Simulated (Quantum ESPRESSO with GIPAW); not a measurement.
# From a shielding tensor to span, skew and asymmetry: 19F in CsBe2BO3F2

A GIPAW calculation (PBE, plane-wave PAW, Quantum ESPRESSO with GIPAW in a patched development version; no macroscopic shape term) gives this shielding tensor, in ppm and Cartesian axes, for one F site of CsBe2BO3F2 (atom 2; bound to BeCs3; site symmetry 1):

```
    267.49        0.00       -0.57
      0.87      266.33        0.75
     -0.52        0.64      246.36
```

The cell is the C2 form of a database entry, atoms relaxed, static and at 0 K, with no spin-orbit coupling beside its heavy atoms.

To turn shieldings into shifts, lines fitted to measured solids are used. 19F: δ = (115.5 − σ) / 1.179, zero at CFCl3, fitted to 7 measured values, from BaF2, CdF2, KF, LiF, MgF2, NaF and ZnF2, with a scatter of 6.5 ppm r.m.s. (CaF2 fall off this line, as semilocal functionals put their cations' empty d or f shells too low, and are left out), on σ without the shape term. Kinds of site that fitted badly were split off after the misses were seen, so the scatter is that of the points kept.

**Task.** Find the isotropic shielding, the principal values, span and skew, and the reduced anisotropy and asymmetry, and turn them into shifts.

1. The isotropic value is a third of the trace: (267.49 + 266.33 + 246.36) / 3 = 260.1 ppm.

2. Line positions depend to first order on the symmetric part alone, (σ + σᵀ)/2. The antisymmetric part, at most 0.4 ppm here, drops out. Less the isotropic value, the symmetric part is

```
      7.43        0.44       -0.54
      0.44        6.27        0.70
     -0.54        0.70      -13.70
```

3. For this traceless matrix D, let p = tr(D²)/6 = 47.36 and q = det(D)/2 = -320.7. With φ = arccos(q / p^(3/2)) / 3 = 56.59°, the eigenvalues are 2√p cos(φ + 120°·m): 7.6, 6.2 and -13.7. So σ11 = 246.3, σ22 = 266.2 and σ33 = 267.6 ppm.

4. Span Ω = σ33 − σ11 = 21.3 ppm. Skew κ = 3(σ_iso − σ22)/Ω = -0.87.

5. In the Haeberlen order, zz is the value farthest from σ_iso (246.3), yy the nearest (266.2). The reduced anisotropy is σ_zz − σ_iso = -13.7 ppm and η = (σ_yy − σ_xx)/(σ_zz − σ_iso) = 0.10.

6. On the shift scale δ = (115.5 − σ) / 1.179: δ_iso = -122.6 ppm, δ11 = -110.9, δ22 = -127.8, δ33 = -129.0 ppm. From the shielding alone, a static powder pattern of a rigid site has its edges at δ11 and δ33 and its peak at δ22; dipolar couplings among these abundant spins would blur it. The line's scatter, 6.5 ppm, is the least error to expect on δ_iso. The slope was fitted to isotropic values, so its use on principal values is an assumption.

Wall times in the study that this comes from, which may hold more runs than are used here (PBE, CsBe2BO3F2, 9 atoms, k-mesh 4×4×2, cutoff 55 Ry), all on 4 MPI ranks of Arm Neoverse V1, shared host:

| program | run | wall time |
| --- | --- | --- |
| Quantum ESPRESSO's pw.x | SCF | 82 s |
| Quantum ESPRESSO's gipaw.x | NMR shieldings | 5.5 min |

Each time is that of one step. Some steps read the files of earlier runs, which need not all be listed here.

[Banner, clock, file and message-heading lines were taken out of the pw.x and gipaw.x logs.]

[Logs are printed without paths, hosts, clocks, repeated set-up lines and the standing remarks that a program may print on its own settings, such as how far it seeks lower states.]

[Hosts, paths, dates, database ids (printed as entryN), source tags and the programs' standing remarks are cut or masked in the printed files.]

[This study's Quantum ESPRESSO runs used a patched development version (8.0dev).]
